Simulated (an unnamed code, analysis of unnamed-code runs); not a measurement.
### Core levels around Zn_Al in Al2ZnS4 (Fd-3m)

The cell holds 56 atoms: 15 Al, 9 Zn and 32 S. Cell: a = 9.974 Å, b = 9.974 Å, c = 9.974 Å, α = 90.0°, β = 90.0°, γ = 90.0°. It derives from Al2ZnS4 (space group Fd-3m). Nearest the centre at fractional (0.625, 0.625, 0.625): Zn12 at 0.00 Å, S44 at 2.46 Å, S26 at 2.47 Å, S56 at 2.47 Å, S48 at 2.47 Å, S40 at 2.47 Å, S51 at 2.47 Å, Al6 at 3.51 Å.

- method: plane-wave PAW DFT, PBEsol; single point of a charged defect supercell with a full core hole on one atom; PAW set soft_1 (and 1 further level or step)
- program: the unnamed code and analysis of the unnamed code runs 0.2.0
- settings of one run: cutoff 420 eV, 1×1×1 k-mesh, smearing width 0.01 eV, host energy dense -1125.3 eV/atom, host miss at planned k 0.0373588 eV/atom, planned k 1x1x1 Gamma-centred, hole atom 31, distance 4.172 Å, PAW set soft 1, cell from the host's, relaxed in a run of its own
- cost: 8 runs, 96 s in all on 4 threads of Arm Neoverse V2, shared host (the runs of this entry)
- notes: One k-point samples the zone, so gaps and level spacings can miss the band edges. The program’s warnings: near symmetry operation missed by atoms. Limits: sampling at the zone centre alone can move energies of charged and open-shell states by tenths of an eV or more in cells of this size; PBEsol makes the gap too small and tends to spread out bound carriers.
- shift of Zn 2p on Zn12, 0.0 Å from the centre: -0.82 eV
- shift of S 2p on S44, 2.5 Å from the centre: -0.35 eV
- shift of S 2p on S32, 4.2 Å from the centre: -0.10 eV
- shift of Zn 2p on Zn23, 4.1 Å from the centre: -0.10 eV

The largest shift is -0.82 eV, on Zn12: a lower binding energy, as for an atom that has gained charge or whose hole is screened by the defect's electrons. Total-energy differences hold the final-state screening. The far atom is only some ångströms off, so it stands for the bulk roughly; holes see their images.

[Hosts, paths, dates, database ids (printed as entryN), source tags and the programs' standing remarks are cut or masked in the printed files.]
